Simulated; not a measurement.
# Bands by layer and vacuum level of the (110) face of hcp Y (16-atom slab), part 2 of 4

How far below the vacuum do the levels of the (110) face of hcp Y (16-atom slab) lie, and where along the normal do they sit?

DFT, PBEsol, plane-wave PAW, default files, scalar-relativistic.

So far, work function, upper face (eV): step 3 (relaxation) 3.07.

## 4. Layer-resolved bands, DOS and potential

This is the main run. States are solved along the surface zone's path and weighed by where they lie along the normal, since photoemission sees the top layers.

Contents of input.yaml:

```yaml
crystal:
  lattice:
    - [5.7306, 0.0, 0.0]
    - [0.0, 6.3174821156, 0.0]
    - [0.0, 0.0, 28.7659000001]
  atoms:
    - { symbol: "Y", position: [0.75, 0.3224265338, 0.7132104729] }
    - { symbol: "Y", position: [0.25, 0.6775734662, 0.7132104729] }
    - { symbol: "Y", position: [0.75, 0.8275256324, 0.6534115681] }
    - { symbol: "Y", position: [0.25, 0.1724743676, 0.6534115681] }
    - { symbol: "Y", position: [0.75, 0.330736755, 0.5938603172] }
    - { symbol: "Y", position: [0.25, 0.669263245, 0.5938603172] }
    - { symbol: "Y", position: [0.75, 0.833333333, 0.531698991] }
    - { symbol: "Y", position: [0.25, 0.166666667, 0.531698991] }
    - { symbol: "Y", position: [0.75, 0.333333333, 0.468301009] }
    - { symbol: "Y", position: [0.25, 0.666666667, 0.468301009] }
    - { symbol: "Y", position: [0.75, 0.830736755, 0.4061396828] }
    - { symbol: "Y", position: [0.25, 0.169263245, 0.4061396828] }
    - { symbol: "Y", position: [0.75, 0.3275256324, 0.3465884319] }
    - { symbol: "Y", position: [0.25, 0.6724743676, 0.3465884319] }
    - { symbol: "Y", position: [0.75, 0.8224265338, 0.2867895271] }
    - { symbol: "Y", position: [0.25, 0.1775734662, 0.2867895271] }
kpoints:
  mp_grid: { grid: [8, 6, 1] }
scf:
  occupations: { method: fermi_dirac, width: 0.05 }
  n_extra_bands: 29
hamiltonian:
  xc: pbesol
  pseudopotentials: { kind: paw }
output:
  forces: true
  write_potential: true
  volumetric_format: []
  efg: { contact_densities: true }
  dos:
    projected: true
    de: 0.05
    e_range: [-30, 12]
    method: { smearing: { sigma: 0.15, scheme: gaussian } }
  eigenstates:
    kpoints:
      - [0.5, 0.0, 0.0]
      - [0.45, 0.0, 0.0]
      - [0.4, 0.0, 0.0]
      - [0.35, 0.0, 0.0]
      - [0.3, 0.0, 0.0]
      - [0.25, 0.0, 0.0]
      # [... 28 more points ...]
      - [0.5, 0.125, 0.0]
      - [0.5, 0.0625, 0.0]
    e_range: [-8.0, 4.0]
    unfold:
      supercell_matrix: [[1, 0, 0], [0, 1, 0], [0, 0, 1]]
      layers:
        axis: 3
        edges: [0.147736, 0.376364, 0.410424, 0.589576, 0.623635, 0.852262]
```

Launch:

```console
$ dft run input.yaml --threads 4 --pin off --max-ram 12288MiB --backend cpu --events-out ev --progress --plain --runs-dir out
```

Numbers of over 12 decimals in the logs are rounded to 6 here.

Log:

```text
[...]
Y: output.efg is read without spin–orbit coupling, which moves field gradients at and beside such atoms by some per cent and up to a factor of two; PAW files take it under magnetization.noncollinear and magnetization.spin_orbit
[...]
Crystal: 16 atoms, lattice volume = 1041.411 Å³
Basis set: ecut = 420 eV, 20387 PW (Γ), exchange–correlation on 80×90×400 points (8 copies of the dense FFT grid, shifted against one another)
Bands: 117, of which v1, the nominal top of the filled ones, is band 88 counted from 1 (87 counted from 0)
Symmetry: 8 space group operations
[...]
k-points: 20 of 48
[...]
SCF iter   1: F=—  HF=-60716.129179 eV  |F-HF|=—  |Δ(HF+E_count)|=         —  Δρ=3.10e-3  dr2=1.33e0  ethr=1.77e-3  ⟨swp⟩=10.8  Hψ=10850  notcnv=0  defer=5
[...]
SCF iter   8: F=-60716.093860 eV  HF=-60716.093860 eV  |F-HF|=6.50e-9  |Δ(HF+E_count)|=   5.72e-8  Δρ=1.62e-6  dr2=4.57e-8  ethr=5.68e-11  ⟨swp⟩=22.4  Hψ=17236  notcnv=0
SCF 1 converged in 8 iterations: F = -60716.093860 eV  dr2 = 4.57e-8
[...]
SCF converged after 8 iterations
Free energy (F): -60716.093860 eV
[...]
Internal energy: -60715.831463 eV  (E = F + TS)
E sigma→0 (E₀):  -60715.962662 eV
Entropy (-TS):   -0.262397 eV (-16.400 meV/atom)
Fermi energy:    3.203099 eV
[...]
--- Forces (eV/Å), atoms counted from 1 ---
  atom   1  Y     -0.00000000    -0.01541917     0.00981836
  atom   2  Y     -0.00000000     0.01541917     0.00981836
  atom   3  Y     -0.00000000     0.02624394     0.00861385
  atom   4  Y     -0.00000000    -0.02624394     0.00861385
  atom   5  Y     -0.00000000     0.00830489     0.01677645
  atom   6  Y      0.00000000    -0.00830489     0.01677645
  atom   7  Y     -0.00000000     0.02620915    -0.17756387
  atom   8  Y     -0.00000000    -0.02620915    -0.17756387
  atom   9  Y     -0.00000000     0.02620915     0.17756387
  atom  10  Y     -0.00000000    -0.02620915     0.17756387
  atom  11  Y     -0.00000000     0.00830489    -0.01677645
  atom  12  Y      0.00000000    -0.00830489    -0.01677645
  atom  13  Y     -0.00000000     0.02624394    -0.00861385
  atom  14  Y     -0.00000000    -0.02624394    -0.00861385
  atom  15  Y     -0.00000000    -0.01541917    -0.00981836
  atom  16  Y     -0.00000000     0.01541917    -0.00981836
  max |Σ_I F_I| component: 2.91e-17 eV/Å
--- PAW observables at the nuclei: V_zz in 10²¹ V/m², potentials from the cell's mean, atoms counted from 1 ---
  atom   1  Y  V_zz =    +3.505579   η = 0.4830   by run symmetry: allowed
            electrostatic potential = -5706.775287 V   contact ρ = 443173.425324 e/Å³
  atom   2  Y  V_zz =    +3.505579   η = 0.4830   by run symmetry: allowed
            electrostatic potential = -5706.775287 V   contact ρ = 443173.425324 e/Å³
  atom   3  Y  V_zz =    -4.453547   η = 0.0549   by run symmetry: allowed
            electrostatic potential = -5707.753478 V   contact ρ = 443168.899502 e/Å³
  atom   4  Y  V_zz =    -4.453547   η = 0.0549   by run symmetry: allowed
            electrostatic potential = -5707.753478 V   contact ρ = 443168.899502 e/Å³
  atom   5  Y  V_zz =    -1.997157   η = 0.8720   by run symmetry: allowed
            electrostatic potential = -5707.779639 V   contact ρ = 443168.298210 e/Å³
  atom   6  Y  V_zz =    -1.997157   η = 0.8720   by run symmetry: allowed
            electrostatic potential = -5707.779639 V   contact ρ = 443168.298210 e/Å³
  atom   7  Y  V_zz =    +2.344426   η = 0.3065   by run symmetry: allowed
            electrostatic potential = -5707.680977 V   contact ρ = 443168.757161 e/Å³
  atom   8  Y  V_zz =    +2.344426   η = 0.3065   by run symmetry: allowed
            electrostatic potential = -5707.680977 V   contact ρ = 443168.757161 e/Å³
  atom   9  Y  V_zz =    +2.344426   η = 0.3065   by run symmetry: allowed
            electrostatic potential = -5707.680977 V   contact ρ = 443168.757161 e/Å³
  atom  10  Y  V_zz =    +2.344426   η = 0.3065   by run symmetry: allowed
            electrostatic potential = -5707.680977 V   contact ρ = 443168.757161 e/Å³
  atom  11  Y  V_zz =    -1.997157   η = 0.8720   by run symmetry: allowed
            electrostatic potential = -5707.779639 V   contact ρ = 443168.298210 e/Å³
  atom  12  Y  V_zz =    -1.997157   η = 0.8720   by run symmetry: allowed
            electrostatic potential = -5707.779639 V   contact ρ = 443168.298210 e/Å³
  atom  13  Y  V_zz =    -4.453547   η = 0.0549   by run symmetry: allowed
            electrostatic potential = -5707.753478 V   contact ρ = 443168.899502 e/Å³
  atom  14  Y  V_zz =    -4.453547   η = 0.0549   by run symmetry: allowed
            electrostatic potential = -5707.753478 V   contact ρ = 443168.899502 e/Å³
  atom  15  Y  V_zz =    +3.505579   η = 0.4830   by run symmetry: allowed
            electrostatic potential = -5706.775287 V   contact ρ = 443173.425324 e/Å³
  atom  16  Y  V_zz =    +3.505579   η = 0.4830   by run symmetry: allowed
            electrostatic potential = -5706.775287 V   contact ρ = 443173.425324 e/Å³
--- Band table (eV; the first three rows and the last of 20) ---
  k-point 0: bands = [... 84 lower, 2.8590, 2.9076, 2.9234, 2.9643, 2.9921, 3.1647, 3.2370, 3.3929, ... 25 higher]
  k-point 1: bands = [... 84 lower, 2.8866, 2.8880, 2.9056, 2.9701, 3.0597, 3.1572, 3.2764, 3.3649, ... 25 higher]
  k-point 2: bands = [... 84 lower, 2.7987, 2.8729, 2.9951, 3.0289, 3.1531, 3.1598, 3.2580, 3.3522, ... 25 higher]
  k-point 19: bands = [... 84 lower, 3.3093, 3.3093, 3.3093, 3.3093, 3.4003, 3.4003, 3.4003, 3.4003, ... 25 higher]
```

Elapsed: 2.3 min, on 4 threads of Arm Neoverse V1, shared host; peak memory 4.4 GiB.

Numbers from this step:

- free energy: -60716.0939 eV
- energy at zero smearing: -60715.9627 eV
- smearing term TS: 0.2624 eV
- Fermi energy: 3.203 eV
- zero of energy: Fermi level
- share of occupied states in no projected shell: 0.0069 of the occupied states in the window
- DOS at the Fermi level: 32.05 states/eV/cell
- work function, upper face: 3.064 eV
- work function, lower face: 3.064 eV

A(k,E), total over k along the path and E. Zero: Fermi level.

Values in eV⁻¹, 12 rows by 16 columns, each cell a mean:
```
12.8 14.0 15.9 17.1 17.0 16.5 16.3 16.0 15.4 15.4 14.5 11.8  9.8 11.1 12.4 12.6
17.1 14.7 11.6  9.7  9.2  9.3  9.8  9.3  9.3 10.0 11.4 13.9 15.2 16.6 17.9 17.4
13.7 14.3 14.2 12.8 12.5 12.4 12.9 14.7 14.8 15.2 14.5 14.0 14.1 13.2 12.0 13.1
 7.8  9.1 10.6 12.5 12.9 12.5 11.6 10.9 10.9 10.3  8.5  4.6  3.3  5.1  7.5  7.8
 5.5  4.9  4.9  4.1  3.8  4.4  4.9  3.8  3.4  4.0  6.3 11.2 13.1 10.2  7.2  6.1
 3.6  2.8  1.6  1.2  1.3  1.3  2.5  3.5  4.1  4.0  4.4  4.1  3.5  4.4  4.0  3.2
 2.0  1.9  1.5  1.4  1.3  1.4  1.6  2.6  2.7  2.5  1.2  0.3  0.3  0.4  1.3  2.2
 0.2  0.7  1.5  2.0  2.0  2.0  1.4  0.5  0.2  0.2  0.1  0.1  0.1  0.1  0.1  0.2
 0.1  0.1  0.1  0.3  0.4  0.3  0.1  0.1  0.1  0.1  0.1  0.1  0.1  0.1  0.1  0.1
 0.1  0.1  0.1  0.1  0.1  0.1  0.1  0.1  0.1  0.1  0.1  0.0  0.0  0.0  0.1  0.1
 0.0  0.0  0.0  0.0  0.0  0.0  0.0  0.0  0.0  0.0  0.0  0.0  0.0  0.0  0.0  0.0
 0.0  0.0  0.0  0.0  0.0  0.0  0.0  0.0  0.0  0.0  0.0  0.0  0.0  0.0  0.0  0.0
```
Columns: k along the path (Å⁻¹) from 0 to 2.09 (not evenly spaced); rows upwards: E (eV) from -7.7 to 1.82.

A(k,E), top over k along the path and E. Zero: Fermi level.

Ten even steps from '_' (0.0 eV⁻¹) to '@' (5.5 eV⁻¹), each cell a mean:
```
++************##########**++++++****++********++==--::......::==++++++++++
%%%%%%%%%%%%%%@@@@@@%%@@@@%%##****++++++======++**####******##%%%%%%%%%%%%
######********++++**********########################%%@@@@@@@@%%%%########
%%%%%%%%##**++==----------======++++++++++++++++******############%%%%%%%%
++++++++++**************************####%%%%%%%%%%%%%%%%%%%%##########**++
++++++**####%%%%%%##################****++==----::....________......::==++
======------------========================++****++--..........::==++++====
::::::::::::----::::::::--::::::................--++************==------::
::....::::........____..........::::......::::::----==++**++==--::::::::::
..::::..____________________........::::::::::..::::::::::::::::::........
::..__......__________________......::::::::::::....__________........::::
____....______..............____..............____________________________
__________....______________....__________________________________________
__________________......__________________________________________________
__________________________________________________________________________
__________________________________________________________________________
__________________________________________________________________________
__________________________________________________________________________
__________________________________________________________________________
__________________________________________________________________________
__________________________________________________________________________
__________________________________________________________________________
```
Columns: k along the path (Å⁻¹) from 0 to 2.09 (not evenly spaced); rows upwards: E (eV) from -7.7 to 1.82.

A(k,E), middle over k along the path and E. Zero: Fermi level.

Ten even steps from '0' (0.0 eV⁻¹) to '9' (9.4 eV⁻¹), each cell a mean:
```
3344455555555678999999976311111112333
3345555666666654444433456889998755433
6554433222222222111111111233334566666
8875322211111222222222333457778888988
4455554444444344455555566665444333444
2233467887777666554455431100000000122
2222333333344444455555542100000112222
3332111222222222111111124432223444333
1112222211112111111111122356565432111
0111100000000011011111111123432111000
1110000000000001100000112210001221111
2100000000000000012222210000000001222
0011000000000000010000000000000000000
0000110000000011000000000000000000000
0000000011111000000000000000000000000
0000000000000000000000000000000000000
0000000000000000000000000000000000000
0000000000000000000000000000000000000
0000000000000000000000000000000000000
0000000000000000000000000000000000000
0000000000000000000000000000000000000
0000000000000000000000000000000000000
```
Columns: k along the path (Å⁻¹) from 0 to 2.09 (not evenly spaced); rows upwards: E (eV) from -7.7 to 1.82.

Peaks of A(k,E) at the labelled points: for each region the eleven nearest the zero at most, each over 6 % of that point's highest, and the highest may be left out; weight and spread sum the levels within three half widths or 0.3 eV, so near peaks share levels. Peaks of the spectral function, the first 40 of 124 rows:

```tsv
point	weight on	E (eV)	A (1/eV)	weight near the peak	rms spread of levels (eV)
X	total	-1.06	10.48	4	0.099
X	total	-0.86	10.63	4	0.099
X	total	-0.5	12.45	4	0.059
X	total	-0.42	12.66	4	0.059
X	total	0.08	22.12	10	0.126
X	total	0.24	23.01	12	0.15
X	total	0.44	21.06	12	0.162
X	total	0.7	16.5	12	0.185
X	total	0.84	17.49	10	0.167
X	total	1.02	14.73	8	0.154
X	total	1.24	14.27	8	0.146
X	top	-1.36	2.431	0.734	0.071
X	top	-1.06	3.17	1.18	0.099
X	top	-0.86	2.961	1.18	0.099
X	top	-0.52	4.144	1.356	0.059
X	top	-0.42	4.068	1.356	0.059
X	top	-0.08	3.964	1.407	0.08
X	top	0.08	4.605	2.269	0.136
X	top	0.24	5.143	2.57	0.146
X	top	0.42	5.133	2.772	0.155
X	top	0.92	5.192	2.107	0.118
X	top	1.02	4.427	2.309	0.147
X	middle	-1.38	4.713	1.923	0.072
X	middle	-1.06	2.218	0.908	0.096
X	middle	-0.86	2.976	0.908	0.096
X	middle	-0.42	3.723	1.083	0.058
X	middle	0.08	9.474	3.842	0.112
X	middle	0.24	8.936	5.017	0.155
X	middle	0.46	8.288	4.817	0.167
X	middle	0.7	6.948	4.319	0.164
X	middle	0.82	5.91	3.251	0.157
X	middle	1.04	3.885	2.233	0.168
X	middle	1.24	4.123	1.844	0.141
Γ	total	-1.24	9.4	4	0.108
Γ	total	-1.04	10.07	6	0.168
Γ	total	-0.86	12.95	10	0.179
Γ	total	-0.62	22.23	11	0.159
Γ	total	-0.44	17.26	13	0.172
Γ	total	-0.28	19.85	9	0.146
Γ	total	-0.02	10.33	7	0.171
```

The DOS has structure finer than the step of the table below, so its rows give means over 1 eV, whole bins alone (the curve runs from -25.4 to 1.52 eV). Peaks (eV: height): total -23.3: 68.6, -22.4: 150, 1.3: 35.6; Y 4d -0.1: 28.7, 1.3: 30.3; Y 5s -3.1: 3.98, -2.6: 4.44, -2.0: 6.02, -0.2: 2.15; Y 5p* 0.1: 2.34, 1.3: 3.47; Y 4p -23.3: 67.9, -22.4: 149.

* holds the states left over by the projection beside any projected weight of its own. The DOS by E, zero at the Fermi level; means over each step; values in states/eV/cell:

```tsv
E (eV)	total	Y 4d	Y 5s	Y 5p*	Y 4p
-24	1.67	0.0108	0.00660	0	1.65
-23	48.5	0.459	0.288	0	47.7
-22	45.8	0.281	0.116	0	45.4
-21	0	0	0	0	0
-20	0	0	0	0	0
-19	0	0	0	0	0
-18	0	0	0	0	0
-17	0	0	0	0	0
-16	0	0	0	0	0
-15	0	0	0	0	0
-14	0	0	0	0	0
-13	0	0	0	0	0
-12	0	0	0	0	0
-11	0	0	0	0	0
-10	0	0	0	0	0
-9	0	0	0	0	0
-8	0	0	0	0	0
-7	0	0	0	0	0
-6	0	0	0	0	0
-5	0.0473	9.3e-5	0.0469	3.1e-4	0
-4	1.66	0.0344	1.59	0.0287	0
-3	3.95	0.468	3.37	0.114	0
-2	9.78	4.55	4.95	0.278	0
-1	18.1	14.5	3.10	0.520	0
0	27.6	24.2	1.58	1.75	0
1	29.6	25.5	1.66	2.44	0
```

Simulated valence spectra by photon energy, shown to 13 eV, since a deeper line would dwarf them at some energies; the 100 % can be that line's tail at the edge; this run's widths, added to any smearing of the DOS itself: Gaussian 0.6 eV, Lorentzian 0.2 eV. Table of intensity by binding energy, zero at the Fermi level; values in % of the maximum within 13 eV:

```tsv
binding energy (eV)	21.2 eV	60 eV	1486.7 eV	9251.7 eV
-1.0	2.79	2.99	3.06	2.46
-0.5	12.1	12.4	12.3	7.46
0.0	67.9	68.6	67.4	36.3
0.5	98.4	98.4	99.0	58.8
1.0	78.0	82.4	84.0	77.3
1.5	51.3	61.3	63.4	96.6
2.0	26.0	38.9	40.7	96.9
2.5	9.92	21.9	22.8	78.1
3.0	4.25	14.4	15.0	63.0
3.5	1.97	9.38	9.99	46.3
4.0	1.000	5.74	6.35	30.3
4.5	0.568	2.57	2.98	13.1
5.0	0.381	0.973	1.18	3.62
5.5	0.290	0.625	0.809	1.85
6.0	0.231	0.512	0.698	1.44
6.5	0.190	0.449	0.643	1.25
7.0	0.158	0.411	0.615	1.15
7.5	0.135	0.387	0.603	1.11
8.0	0.116	0.374	0.604	1.09
8.5	0.101	0.368	0.614	1.10
9.0	0.0886	0.368	0.632	1.13
9.5	0.0784	0.374	0.658	1.17
10.0	0.0699	0.385	0.691	1.22
10.5	0.0628	0.400	0.732	1.29
11.0	0.0567	0.420	0.781	1.38
11.5	-	0.445	0.839	1.48
12.0	-	0.475	0.908	1.60
12.5	-	0.512	0.989	1.74
```

Maxima picked by a test of local sharpness, so broad peaks and shoulders can be missing; peaks within 0.45 eV of a curve's cut are left out. Valence peaks, by row:

```tsv
photon energy (eV)	binding energy (eV)	height (% of the maximum within 13 eV)	main shell	its share (%)
21.2	0.4	100	Y 4d	99.69
60	23.15	693.2	Y 4p	99.7
60	22.45	1001	Y 4p	99.61
60	0.4	100	Y 4d	93.67
1487	22.45	2282	Y 4p	99.81
1487	0.4	100	Y 4d	93.25
9252	22.45	4052	Y 4p	99.83
9252	1.8	100	Y 5s	90.37
```

The planar mean, electrostatic potential oscillates, so the rows of the table below give means over windows of 1.73 Å about each position, cut where the curve ends. Its maxima inside the range that stand out by 2 % of the span (Å: eV): 9.1: -4.19, 10.8: -4.02, 12.5: -3.48, 14.4: -3.19, 16.3: -3.48, 18.0: -4.02, 19.7: -4.19. Its minima: 8.3: -7.67, 9.9: -7.26, 11.7: -7.38, 13.5: -7.35, 15.2: -7.35, 17.1: -7.38, 18.8: -7.26, 20.4: -7.67.

From the Fermi level. The planar mean, electrostatic potential by z; means over each step:

z (Å), planar mean, electrostatic potential (eV) and a bar from the least value:
```
     0.86       3.06 ##############################
     2.59       3.06 ##############################
     4.32       3.05 ##############################
     6.05       2.59 ############################
     7.78      -4.03 #######
     9.51      -5.90 
    11.24      -5.86 #
    12.97      -5.57 ##
    14.70      -5.44 ##
    16.43      -5.55 ##
    18.16      -5.85 #
    19.89      -6.03 
    21.62      -0.53 ##################
    23.35       2.93 ##############################
    25.08       3.06 ##############################
    26.81       3.06 ##############################
    28.54       3.06 ##############################
```

Shapes are the site's partial DOS without matrix elements, which overweights lines from ligand s bands. The intensity, Y L-beta2 by emission energy less the core level's binding energy, zero at the Fermi level; read off at these points:

```tsv
emission energy less the core level's binding energy (eV)	intensity, Y L-beta2 (% of the unpolarised maximum)
-25.0	0.468
-24.0	1.06
-23.0	2.57
-22.0	2.15
-21.0	0.799
-20.0	0.468
-19.0	0.376
-18.0	0.354
-17.0	0.362
-16.0	0.387
-15.0	0.428
-14.0	0.484
-13.0	0.558
-12.0	0.656
-11.0	0.786
-10.0	0.963
-9.0	1.21
-8.0	1.58
-7.0	2.14
-6.0	3.07
-5.0	4.83
-4.0	8.81
-3.0	19.7
-2.0	50.1
-1.0	93.3
-0.6	99.9
0.0	78.8
1.0	25.8
```

Sums over each group's atoms; left-over states aren't shared out by site. Site centres, by row:

```tsv
group	element	shell	occupied states	centre of occupied part (eV)	centre up to the window's top (eV)
layer 1	Y	5s	2.054	-2.155	-1.599
layer 1	Y	4p	11.9	-23.27	-23.27
layer 1	Y	4d	3.651	-1.067	0.1784
layer 2	Y	5s	1.749	-2.863	-2.313
layer 2	Y	4p	11.84	-22.41	-22.41
layer 2	Y	4d	4.342	-1.309	-0.2645
layer 3	Y	5s	1.68	-3.016	-2.475
layer 3	Y	4p	11.83	-22.41	-22.41
layer 3	Y	4d	4.304	-1.436	-0.2845
middle	Y	5s	3.41	-2.971	-2.519
middle	Y	4p	23.68	-22.5	-22.5
middle	Y	4d	8.501	-1.399	-0.2163
other layers	Y	5s	5.483	-2.645	-2.087
other layers	Y	4p	35.57	-22.7	-22.7
other layers	Y	4d	12.3	-1.282	-0.09874
```

The spectra weight each projected shell by its atomic cross section (Dirac–Hartree–Slater) and angular factor, for linear light with the analyser at 30° from the polarisation. Broadening, on top of any smearing of the DOS itself: a Gaussian of 0.6 eV and a Lorentzian of 0.2 eV plus 0 times the binding energy (full widths), Fermi edge at 300 K. Each atom is damped by exp[−depth/(λ cos θ)], θ = 0° from the normal, λ from the universal curve. Curves are cut 10 eV under the photon energy, above any shell that the free atom's threshold puts out of reach, or at the lower edge of the window: 11.2 eV at 21.2 eV, 25.4 eV at 60 eV, 25.4 eV at 1486.7 eV and 25.4 eV at 9251.7 eV. A star in tables and legends marks shells that hold the states left over by the projection (0.7 % of the filled ones), a stand-in for orbitals that the files don't project on. Dipole terms alone, which is rough above 3 keV; no background, satellites or final-state effects.

How the area divides among the shells (%):

```tsv
shell	21.2 eV	60 eV	1486.7 eV	9251.7 eV
Y 5s	0.5	2.8	1.5	4.8
Y 4p	0.0	87.2	93.1	94.3
Y 4d	99.3	10.0	5.4	0.8
```

[end of part 2 of 4]

[Logs are printed without paths, hosts, clocks, repeated set-up lines and the standing remarks that a program may print on its own settings, such as how far it seeks lower states.]

[Hosts, paths, dates, database ids (printed as entryN), source tags and the programs' standing remarks are cut or masked in the printed files.]

[Maps of the electrostatic potential energy from the program leave out the sawtooth potential of an applied field or a dipole correction, so their vacuum need not be flat; work functions include it.]
